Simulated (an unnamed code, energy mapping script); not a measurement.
**FeP: exchange couplings from total energies**

How strongly do the moments of FeP couple under PBEsol? The plan is to run several orders and fit a Heisenberg model.

Method: PBEsol; plane waves, collinear spin, no spin–orbit coupling, in the unnamed code.

In doubt: warnings of the run leave room for a lower electronic state (steps 2, 5, 6), so energies may not be the lowest and differences between runs may mislead.

## 1. The starting structure

Symmetry: Pnma, No. 62, orthorhombic system. The conventional cell has a = 5.187 Å, b = 3.093 Å, c = 5.793 Å, α = 90.00°, β = 90.00°, γ = 90.00°. Nearest to Fe lie 6 P at 2.26 to 2.35 Å. Nearest to P lie 6 Fe at 2.26 to 2.35 Å. Farther neighbours are not listed.

No correction acts on the open shell here, which makes this the cheap baseline.

## 2. Order 1: parallel, cell A of 8 atoms

The parallel order is the zero of energy for this cell and mesh.

Input file input.yaml:

```yaml
crystal:
  lattice:
    - [0.0, -3.093, 0.0]
    - [-5.187, 0.0, 0.0]
    - [0.0, 0.0, -5.793]
  atoms:
    - { symbol: Fe, position: [0.25, 0.005, 0.8], spin: 2.8 }
    - { symbol: Fe, position: [0.75, 0.995, 0.2], spin: 2.8 }
    - { symbol: Fe, position: [0.75, 0.495, 0.3], spin: 2.8 }
    - { symbol: Fe, position: [0.25, 0.505, 0.7], spin: 2.8 }
    - { symbol: P, position: [0.25, 0.19, 0.43] }
    - { symbol: P, position: [0.75, 0.81, 0.57] }
    - { symbol: P, position: [0.75, 0.31, 0.93] }
    - { symbol: P, position: [0.25, 0.69, 0.07] }
magnetization:
  spin_polarized: true
kpoints:
  mp_grid: { grid: [10, 6, 5] }
hamiltonian:
  xc: pbesol
scf:
  occupations: { method: fermi_dirac, width: 0.1 }
output:
  eigenvalues: true
```

The run is started by

```console
$ dft run input.yaml --threads 4 --pin off --max-ram 14336MiB --backend cpu --events-out ev --progress --plain --runs-dir out
```

Numbers of over 12 decimals in the logs are rounded to 6 here.

Output:

```text
Engine: dft, aarch64-unknown-linux-gnu
Pseudopotentials: kind: paw
Pseudopotential: Fe, paw, valence charge 16, recommended cutoff 420 eV (normal), Fe.paw
Pseudopotential: P, paw, valence charge 5, recommended cutoff 420 eV (normal), P.paw
Functional definition: PBEsol
  exchange = pbesol_x
  correlation = pbesol_c
Crystal: 8 atoms, lattice volume = 92.939 Å³
Basis set: ecut = 420 eV, 1817 PW (Γ)
Bands: 58, of which v1, the nominal top of the filled ones, is band 42 counted from 1 (41 counted from 0)
Symmetry: 8 space group operations
Space group: Pnma (ITA 62), of the structure as read, at distance tolerance 4.5e-5 Å
Magnetic group: BNS 62.441 (UNI 539), of the structure as read, at distance tolerance 4.5e-5 Å
k-points: 72 of 300
Non-local potential: Fe, projectors of the file, l = 0: 3, l = 1: 2, l = 2: 3, l = 3: 1
Non-local potential: P, projectors of the file, l = 0: 2, l = 1: 2, l = 2: 2
PAW form: soft (Blöchl's): semilocal exchange-correlation on the pseudo side does not see the compensation charge
PAW frozen core: Fe, regenerated for the run's functional, and the local potential with it (the file was generated under x = pbe(κ = 0.804, μ = 0.219515), c = pbe(β = 0.066725))
PAW frozen core: P, regenerated for the run's functional, and the local potential with it (the file was generated under x = pbe(κ = 0.804, μ = 0.219515), c = pbe(β = 0.066725))
PAW one-centre angular grid: Fe, 590 points (default); XC on 64 Gauss nodes
PAW one-centre angular grid: P, 110 points (default); XC on 64 Gauss nodes
Initial density: superposition of atomic densities (chi_scale 0.1, normalization cell)
Starting moments: Σ|m| = 11.2 μB on 4 of 8 sites
Initial wavefunctions: pseudopotential atomic-orbital guess
Functional: x = pbesol(κ = 0.804, μ = 0.123457), c = pbesol(β = 0.046)
SCF iter   1: F=—  HF=-20760.860515 eV  |F-HF|=—  |Δ(HF+E_count)|=         —  Δρ=1.93e-1 (↑1.93e-1 ↓1.04e-1)  dr2=6.55e0  dr2_m=1.79e1  M=2.909 μB ∫|m|=3.859 μB  β_m=0.30  ethr=3.10e-3  ⟨swp⟩=6.7  Hψ=32867  notcnv=0  defer=53
Mixer restart at iter 1: flushing history
preconditioner: auto → Kerker (q_TF=auto, 2.683 Å⁻¹)  [metal: Δε(μ)=0.001 eV  Ē_g=8.444 eV  σ=0.100 eV  W_gap=0.00  n_scr=38 (ndim 8)  ℏωp=27.8 eV  f_vac=0.000  D(μ)=5.43/eV (n_scr^D=54)]
spin=Collinear: Kerker preconditioning applied to the charge; magnetization (m = ρ↑ − ρ↓) channel mixes plain (no charge-response kernel on spin).
SCF iter   2: F=—  HF=-20757.291169 eV  |F-HF|=—  |Δ(HF+E_count)|=    3.57e0  Δρ=1.11e-1 (↑1.11e-1 ↓1.03e-1)  dr2=9.19e-1  dr2_m=9.43e0  M=2.736 μB ∫|m|=3.646 μB  β_m=0.57  ethr=3.10e-3  ⟨swp⟩=2.2  Hψ=14031  notcnv=0  defer=503
SCF iter   3: F=—  HF=-20762.027365 eV  |F-HF|=—  |Δ(HF+E_count)|=    4.74e0  Δρ=6.09e-2 (↑6.09e-2 ↓2.82e-2)  dr2=8.89e-1  dr2_m=1.48e0  M=1.930 μB ∫|m|=2.590 μB  β_m=0.60  ethr=1.09e-3  ⟨swp⟩=3.1  Hψ=17242  notcnv=0  defer=503
SCF iter   4: F=—  HF=-20761.599405 eV  |F-HF|=—  |Δ(HF+E_count)|=   4.28e-1  Δρ=1.44e-2 (↑7.99e-3 ↓1.44e-2)  dr2=6.44e-1  dr2_m=1.79e-2  M=1.602 μB ∫|m|=2.044 μB  β_m=0.73  ethr=1.06e-3  ⟨swp⟩=2.6  Hψ=16339  notcnv=0  defer=693
SCF iter   5: F=—  HF=-20761.407612 eV  |F-HF|=—  |Δ(HF+E_count)|=   1.92e-1  Δρ=9.88e-3 (↑6.98e-3 ↓9.88e-3)  dr2=1.82e-1  dr2_m=2.58e-3  M=1.536 μB ∫|m|=1.852 μB  β_m=0.87  ethr=7.67e-4  ⟨swp⟩=2.2  Hψ=12790  notcnv=0  defer=693
SCF iter   6: F=—  HF=-20761.463884 eV  |F-HF|=—  |Δ(HF+E_count)|=   5.63e-2  Δρ=4.24e-3 (↑4.24e-3 ↓3.79e-3)  dr2=4.51e-2  dr2_m=8.01e-5  M=1.569 μB ∫|m|=1.898 μB  β_m=0.93  ethr=2.17e-4  ⟨swp⟩=2.1  Hψ=11638  notcnv=0  defer=748
SCF iter   7: F=—  HF=-20761.470912 eV  |F-HF|=—  |Δ(HF+E_count)|=   7.03e-3  Δρ=1.23e-3 (↑1.23e-3 ↓8.83e-4)  dr2=3.57e-3  dr2_m=3.25e-5  M=1.578 μB ∫|m|=1.907 μB  β_m=0.97  ethr=5.37e-5  ⟨swp⟩=2.0  Hψ=11649  notcnv=0  defer=750
SCF iter   8: F=—  HF=-20761.471144 eV  |F-HF|=—  |Δ(HF+E_count)|=   2.32e-4  Δρ=1.61e-4 (↑1.61e-4 ↓4.81e-5)  dr2=2.85e-5  dr2_m=4.21e-6  M=1.577 μB ∫|m|=1.905 μB  β_m=0.98  ethr=4.25e-6  ⟨swp⟩=2.2  Hψ=11155  notcnv=0  defer=750
SCF iter   9: F=—  HF=-20761.471149 eV  |F-HF|=—  |Δ(HF+E_count)|=   4.25e-6  Δρ=3.03e-5 (↑2.29e-5 ↓3.03e-5)  dr2=2.52e-6  dr2_m=2.64e-8  M=1.576 μB ∫|m|=1.904 μB  β_m=0.99  ethr=3.39e-8  ⟨swp⟩=2.0  Hψ=14094  notcnv=0  defer=750
SCF iter  10: F=—  HF=-20761.471149 eV  |F-HF|=—  |Δ(HF+E_count)|=   7.23e-8  Δρ=6.89e-6 (↑6.89e-6 ↓6.11e-6)  dr2=1.55e-7  dr2_m=4.25e-10  M=1.576 μB ∫|m|=1.904 μB  β_m=1.00  ethr=3.01e-9  ⟨swp⟩=2.1  Hψ=10100  notcnv=0  defer=750
SCF iter  11: F=—  HF=-20761.471149 eV  |F-HF|=—  |Δ(HF+E_count)|=   1.31e-8  Δρ=2.13e-6 (↑2.13e-6 ↓1.66e-6)  dr2=1.22e-8  dr2_m=5.11e-11  M=1.576 μB ∫|m|=1.904 μB  β_m=1.00  ethr=1.85e-10  ⟨swp⟩=2.0  Hψ=9497  notcnv=0  defer=750
SCF iter  12: F=-20761.471149 eV  HF=-20761.471149 eV  |F-HF|=2.66e-9  |Δ(HF+E_count)|=   1.36e-9  Δρ=1.04e-6 (↑7.39e-7 ↓1.04e-6)  dr2=2.73e-9  dr2_m=2.33e-11  M=1.576 μB ∫|m|=1.904 μB  ethr=1.46e-11  ⟨swp⟩=7.1  Hψ=28904  notcnv=0
SCF 1 converged in 12 iterations: F = -20761.471149 eV  dr2 = 2.73e-9
  greatest PAW one-centre occupation: 1.001 electrons in one spin orbital (limit 2), on the Fe atom at site 3 (counted from 0), in its partial waves of l = 1
WARN: an SCF from antiferromagnetic starting moments (2.80, -2.80, -2.80, 2.80, 0.00, 0.00, 0.00, 0.00 Bohr magnetons, atom by atom) was not made, by what the run has read of turns of its moments that order reads lower: the deck asks for what bars it, or types moments that do (magnetization.spin_polarized, in the input reference, names some of the keys), or the run goes by scf.lower_state_search: light, the default, which as a rule tries one only behind a close that has lost an order of both signs, or on which an open d or half-filled 4f shell of a PAW file has lost a moment that was set nearer to Hund's than to what is left; [rest of the remark cut]
SCF converged after 12 iterations
Magnetization: 1.5763 μB (42.7882 up, 41.2118 down)
Absolute magnetization: 1.9037 μB (∫|ρ↑−ρ↓|, with the PAW one-centre terms)
Spin contamination: 0.0300 ħ² per cell (⟨S²⟩ above its minimum at these occupations)
Per-site moments (μB) at R_I (Å): [(0.417625, 0.933024), (0.417625, 0.933024), (0.417625, 0.933024), (0.417625, 0.933024), (-0.020064, 0.933024), (-0.020064, 0.933024), (-0.020064, 0.933024), (-0.020064, 0.933024)]
Free energy (F): -20761.471149 eV
Harris-Foulkes:  -20761.471149 eV  (|F-HF|=2.66e-9)
Internal energy: -20761.313996 eV  (E = F + TS)
E sigma→0 (E₀):  -20761.392573 eV
Entropy (-TS):   -0.157152 eV (-19.644 meV/atom)
Fermi energy:    16.145970 eV
--- Per-component energies (eV) ---
  E_band       = -830.066527
  E_kinetic    = 1721.492343
  E_local      = -10562.809812  (includes V_loc(G=0)·N_el)
  E_nonlocal   = 994.222156
  E_hartree    = 4546.628693
  E_xc         = -726.435937
  E_vxc        = -867.162519  (∫ρ·V_xc dr)
  E_paw        = -7548.588068  (= ΣΔE_a)
  E_vpaw       = -1209.076354  (= ΣTr[D̂ρ^β])
  E_aug_tail   = 0.003458  (compensation charges beyond the density's cutoff)
  E_ewald      = -9186.728022
  E_core_change = 0.901191  (= ΣΔE_core)
  E_smearing   = -0.157152  (= −TS)
  E_closure    = 0.000000  (closes the sum)
  Σ components = -20761.471149   (vs F -20761.471149, Δ=0.00e0)
--- Band table (eV; the first three rows and the last of 144) ---
  k-point 0 ↑: bands = [... 38 lower, 15.1334, 15.3556, 15.3624, 15.7161, 15.7619, 16.3779, 17.5261, 17.6371, ... 12 higher]
  k-point 1 ↑: bands = [... 38 lower, 14.9083, 15.3542, 15.5960, 15.5992, 16.1759, 16.4682, 17.4265, 17.7522, ... 12 higher]
  k-point 2 ↑: bands = [... 38 lower, 14.9573, 15.2686, 15.4439, 15.5440, 16.7153, 17.0659, 17.0752, 17.9569, ... 12 higher]
  k-point 71 ↓: bands = [... 38 lower, 15.5715, 15.5715, 16.4025, 16.4025, 16.4025, 16.4025, 18.2078, 18.2078, ... 12 higher]
```

Run time: 20 s. Hardware: 4 threads of Arm Neoverse V2, shared host; peak memory 0.82 GiB; 77 s of CPU time.

Reading the cycles: dr2 is the Hartree energy of the density residual (eV), the measure of convergence; HF is the Harris–Foulkes estimate of the energy, which meets the free energy F at convergence.

Spin moment in the sphere by atom:

```csv
atom,spin moment in the sphere (μB)
Fe1,0.418
Fe2,0.418
Fe3,0.418
Fe4,0.418
P5,-0.020
P6,-0.020
P7,-0.020
P8,-0.020
```

The run ends ferromagnetic.

## 3. Compensated +−+− start in cell A (8 atoms)

This order reverses 2 of the 2 neighbours at 2.66 Å, 2 of the 2 neighbours at 2.79 Å and 0 of the 4 neighbours at 4.15 Å, counted for an average magnetic atom.

input.yaml, the sections that differ from step 2:

```yaml
crystal:
  lattice:
    - [0.0, -3.093, 0.0]
    - [-5.187, 0.0, 0.0]
    - [0.0, 0.0, -5.793]
  atoms:
    - { symbol: Fe, position: [0.25, 0.005, 0.8], spin: 2.8 }
    - { symbol: Fe, position: [0.75, 0.995, 0.2], spin: -2.8 }
    - { symbol: Fe, position: [0.75, 0.495, 0.3], spin: 2.8 }
    - { symbol: Fe, position: [0.25, 0.505, 0.7], spin: -2.8 }
    - { symbol: P, position: [0.25, 0.19, 0.43] }
    - { symbol: P, position: [0.75, 0.81, 0.57] }
    - { symbol: P, position: [0.75, 0.31, 0.93] }
    - { symbol: P, position: [0.25, 0.69, 0.07] }
# magnetization, kpoints, hamiltonian, scf, output: as in step 2
```

Output:

```text
[...]
Crystal: 8 atoms, lattice volume = 92.939 Å³
Basis set: ecut = 420 eV, 1817 PW (Γ)
Bands: 58, of which v1, the nominal top of the filled ones, is band 42 counted from 1 (41 counted from 0)
Symmetry: 4 space group operations
[...]
k-points: 72 of 300 (time reversal used)
[...]
Starting moments: Σ|m| = 11.2 μB on 4 of 8 sites
Starting magnetic order: antiferromagnet; an inversion exchanges its spin sublattices: spin-degenerate at every k-point
[...]
SCF iter   1: F=—  HF=-20760.188304 eV  |F-HF|=—  |Δ(HF+E_count)|=         —  Δρ=1.27e-1 (↑1.27e-1 ↓1.27e-1)  dr2=6.38e0  dr2_m=1.13e1  M=0.000 μB ∫|m|=5.100 μB  β_m=0.30  ethr=3.10e-3  ⟨swp⟩=5.6  Hψ=32051  notcnv=0  defer=262
[...]
SCF iter  14: F=-20761.513628 eV  HF=-20761.513628 eV  |F-HF|=6.99e-8  |Δ(HF+E_count)|=   1.42e-9  Δρ=4.24e-6 (↑4.24e-6 ↓4.07e-6)  dr2=7.02e-8  dr2_m=2.08e-10  M=-0.000 μB ∫|m|=2.868 μB  ethr=6.04e-11  ⟨swp⟩=7.4  Hψ=29284  notcnv=0
SCF 1 converged in 14 iterations: F = -20761.513628 eV  dr2 = 7.02e-8
[...]
SCF converged after 14 iterations
Magnetization: -0.0000 μB (42.0000 up, 42.0000 down)
Absolute magnetization: 2.8674 μB (∫|ρ↑−ρ↓|, with the PAW one-centre terms)
[...]
Per-site moments (μB) at R_I (Å): [(0.645769, 0.933024), (-0.645776, 0.933024), (0.645769, 0.933024), (-0.645776, 0.933024), (0.000227535, 0.933024), (-0.000226766, 0.933024), (0.000227535, 0.933024), (-0.000226766, 0.933024)]
Free energy (F): -20761.513628 eV
[...]
Internal energy: -20761.401852 eV  (E = F + TS)
E sigma→0 (E₀):  -20761.457740 eV
Entropy (-TS):   -0.111776 eV (-13.972 meV/atom)
Fermi energy:    16.130696 eV
[...]
--- Band table (eV; the first three rows and the last of 144) ---
  k-point 0 ↑: bands = [... 38 lower, 15.1630, 15.5031, 15.5235, 15.9035, 15.9420, 16.6092, 17.7282, 17.8145, ... 12 higher]
  k-point 1 ↑: bands = [... 38 lower, 15.0434, 15.5188, 15.7326, 15.7987, 16.3072, 16.7031, 17.6282, 17.9070, ... 12 higher]
  k-point 2 ↑: bands = [... 38 lower, 15.2335, 15.5181, 15.5986, 15.6915, 16.9514, 17.1775, 17.2888, 18.0412, ... 12 higher]
  k-point 71 ↓: bands = [... 38 lower, 15.4729, 15.4729, 15.5850, 15.5850, 16.5111, 16.5111, 18.0486, 18.0486, ... 12 higher]
```

The job ended after 35 s (4 threads; peak memory 0.8 GiB).

Spin moment in the sphere by atom:

```csv
atom,spin moment in the sphere (μB)
Fe1,0.646
Fe2,-0.646
Fe3,0.646
Fe4,-0.646
P5,0.000
P6,0.000
P7,0.000
P8,0.000
```

The run ends antiferromagnetic, 16.29 meV a magnetic atom below the parallel order of its cell (energies taken at zero occupation width, not the printed F).

## 4. Run 3 (compensated +−−+; cell A, 8 atoms)

This order reverses 0 of the 2 neighbours at 2.66 Å, 2 of the 2 neighbours at 2.79 Å and 4 of the 4 neighbours at 4.15 Å, counted for an average magnetic atom.

input.yaml, the sections that differ from step 3:

```yaml
crystal:
  lattice:
    - [0.0, -3.093, 0.0]
    - [-5.187, 0.0, 0.0]
    - [0.0, 0.0, -5.793]
  atoms:
    - { symbol: Fe, position: [0.25, 0.005, 0.8], spin: 2.8 }
    - { symbol: Fe, position: [0.75, 0.995, 0.2], spin: -2.8 }
    - { symbol: Fe, position: [0.75, 0.495, 0.3], spin: -2.8 }
    - { symbol: Fe, position: [0.25, 0.505, 0.7], spin: 2.8 }
    - { symbol: P, position: [0.25, 0.19, 0.43] }
    - { symbol: P, position: [0.75, 0.81, 0.57] }
    - { symbol: P, position: [0.75, 0.31, 0.93] }
    - { symbol: P, position: [0.25, 0.69, 0.07] }
# magnetization, kpoints, hamiltonian, scf, output: as in step 3
```

Output:

```text
[...]
Crystal: 8 atoms, lattice volume = 92.939 Å³
Basis set: ecut = 420 eV, 1817 PW (Γ)
Bands: 58, of which v1, the nominal top of the filled ones, is band 42 counted from 1 (41 counted from 0)
Symmetry: 4 space group operations
[...]
k-points: 72 of 300 (time reversal used)
[...]
Starting moments: Σ|m| = 11.2 μB on 4 of 8 sites
[...]
k-point 0 ↑: bands = [... 38 lower, 15.2725, 15.4353, 15.5303, 15.9280, 15.9925, 16.5247, 17.7807, 17.7861, ... 12 higher]
  k-point 1 ↑: bands = [... 38 lower, 15.0703, 15.4074, 15.8188, 15.8440, 16.2965, 16.6207, 17.6711, 17.8932, ... 12 higher]
  k-point 2 ↑: bands = [... 38 lower, 15.0973, 15.4524, 15.5930, 15.8162, 16.8404, 17.1709, 17.3639, 18.0391, ... 12 higher]
  k-point 71 ↓: bands = [... 38 lower, 15.5265, 15.5265, 15.5663, 15.5663, 16.4861, 16.4861, 18.1039, 18.1039, ... 12 higher]
[key lines of the parts left out:]
SCF converged after 14 iterations
Magnetization: 0.0000 μB (42.0000 up, 42.0000 down)
Free energy (F): -20761.505892 eV
Fermi energy:    16.123791 eV
```

It took 34 s on 4 threads; peak memory 0.8 GiB; 2.2 min of CPU time.

The run ends antiferromagnetic, 13.79 meV a magnetic atom below the parallel order of its cell (energies taken at zero occupation width, not the printed F).

## 5. Compensated ++−− start in cell A (8 atoms)

This order reverses 2 of the 2 neighbours at 2.66 Å, 0 of the 2 neighbours at 2.79 Å and 4 of the 4 neighbours at 4.15 Å, counted for an average magnetic atom.

input.yaml, the sections that differ from step 4:

```yaml
crystal:
  lattice:
    - [0.0, -3.093, 0.0]
    - [-5.187, 0.0, 0.0]
    - [0.0, 0.0, -5.793]
  atoms:
    - { symbol: Fe, position: [0.25, 0.005, 0.8], spin: 2.8 }
    - { symbol: Fe, position: [0.75, 0.995, 0.2], spin: 2.8 }
    - { symbol: Fe, position: [0.75, 0.495, 0.3], spin: -2.8 }
    - { symbol: Fe, position: [0.25, 0.505, 0.7], spin: -2.8 }
    - { symbol: P, position: [0.25, 0.19, 0.43] }
    - { symbol: P, position: [0.75, 0.81, 0.57] }
    - { symbol: P, position: [0.75, 0.31, 0.93] }
    - { symbol: P, position: [0.25, 0.69, 0.07] }
# magnetization, kpoints, hamiltonian, scf, output: as in step 4
```

Output:

```text
[...]
Crystal: 8 atoms, lattice volume = 92.939 Å³
Basis set: ecut = 420 eV, 1817 PW (Γ)
Bands: 58, of which v1, the nominal top of the filled ones, is band 42 counted from 1 (41 counted from 0)
Symmetry: 4 space group operations
[...]
k-points: 96 of 300
[...]
Starting moments: Σ|m| = 11.2 μB on 4 of 8 sites
[...]
k-point 0 ↑: bands = [... 38 lower, 15.1851, 15.3394, 15.6925, 15.8803, 15.9899, 16.5865, 17.6814, 17.8396, ... 12 higher]
  k-point 1 ↑: bands = [... 38 lower, 15.0486, 15.4725, 15.7847, 15.8412, 16.2923, 16.6794, 17.6077, 17.9132, ... 12 higher]
  k-point 2 ↑: bands = [... 38 lower, 15.1427, 15.5438, 15.5741, 15.7488, 16.9181, 17.1553, 17.2807, 18.0483, ... 12 higher]
  k-point 95 ↓: bands = [... 38 lower, 15.4300, 15.4300, 15.5981, 15.5981, 16.4667, 16.4667, 18.0669, 18.0669, ... 12 higher]
[key lines of the parts left out:]
SCF converged after 14 iterations
Magnetization: 0.0000 μB (42.0000 up, 42.0000 down)
Free energy (F): -20761.500616 eV
Fermi energy:    16.157340 eV
```

Run time: 28 s. Hardware: 4 threads; peak memory 0.96 GiB; 1.8 min of CPU time.

The run ends antiferromagnetic, 10.30 meV a magnetic atom below the parallel order of its cell (energies taken at zero occupation width, not the printed F).

## 6. Order 5: uncompensated +++−, cell A of 8 atoms

This order reverses 1 of the 2 neighbours at 2.66 Å, 1 of the 2 neighbours at 2.79 Å and 2 of the 4 neighbours at 4.15 Å, counted for an average magnetic atom.

input.yaml, as its differences from that of step 5:

```diff
@@ -8,3 +8,3 @@
     - { symbol: Fe, position: [0.75, 0.995, 0.2], spin: 2.8 }
-    - { symbol: Fe, position: [0.75, 0.495, 0.3], spin: -2.8 }
+    - { symbol: Fe, position: [0.75, 0.495, 0.3], spin: 2.8 }
     - { symbol: Fe, position: [0.25, 0.505, 0.7], spin: -2.8 }
```

Output:

```text
[...]
Crystal: 8 atoms, lattice volume = 92.939 Å³
Basis set: ecut = 420 eV, 1817 PW (Γ)
Bands: 58, of which v1, the nominal top of the filled ones, is band 42 counted from 1 (41 counted from 0)
Symmetry: 2 space group operations
[...]
k-points: 96 of 300 (time reversal used)
[...]
Starting moments: Σ|m| = 11.2 μB on 4 of 8 sites
[...]
k-point 0 ↑: bands = [... 38 lower, 15.1686, 15.3415, 15.5024, 15.8280, 15.8710, 16.4725, 17.6243, 17.7332, ... 12 higher]
  k-point 1 ↑: bands = [... 38 lower, 14.9802, 15.3954, 15.6969, 15.7189, 16.2388, 16.5637, 17.5329, 17.8302, ... 12 higher]
  k-point 2 ↑: bands = [... 38 lower, 15.0317, 15.4463, 15.4549, 15.6746, 16.7960, 17.1182, 17.2004, 18.0001, ... 12 higher]
  k-point 95 ↓: bands = [... 38 lower, 15.5364, 15.5720, 15.5971, 16.4287, 16.4454, 16.4770, 18.1044, 18.1546, ... 12 higher]
[key lines of the parts left out:]
SCF converged after 15 iterations
Magnetization: 0.8282 μB (42.4141 up, 41.5859 down)
Free energy (F): -20761.497212 eV
Fermi energy:    16.141324 eV
```

It took 3.1 min on 4 threads; peak memory 3 GiB.

The run ends ferrimagnetic, 9.87 meV a magnetic atom below the parallel order of its cell (energies taken at zero occupation width, not the printed F).

(Part 1 of 2 ends here.)

[Logs and program files are shortened in this print: banners, set-up blocks, solver, clock and traceback lines can be left out without a mark of their own.]

[Logs are printed without paths, hosts, clocks, repeated set-up lines and the standing remarks that a program may print on its own settings, such as how far it seeks lower states.]

[Hosts, paths, dates, database ids (printed as entryN), source tags and the programs' standing remarks are cut or masked in the printed files.]

[Where a cell is said to come from a database of computed structures, the database is the Materials Project.]
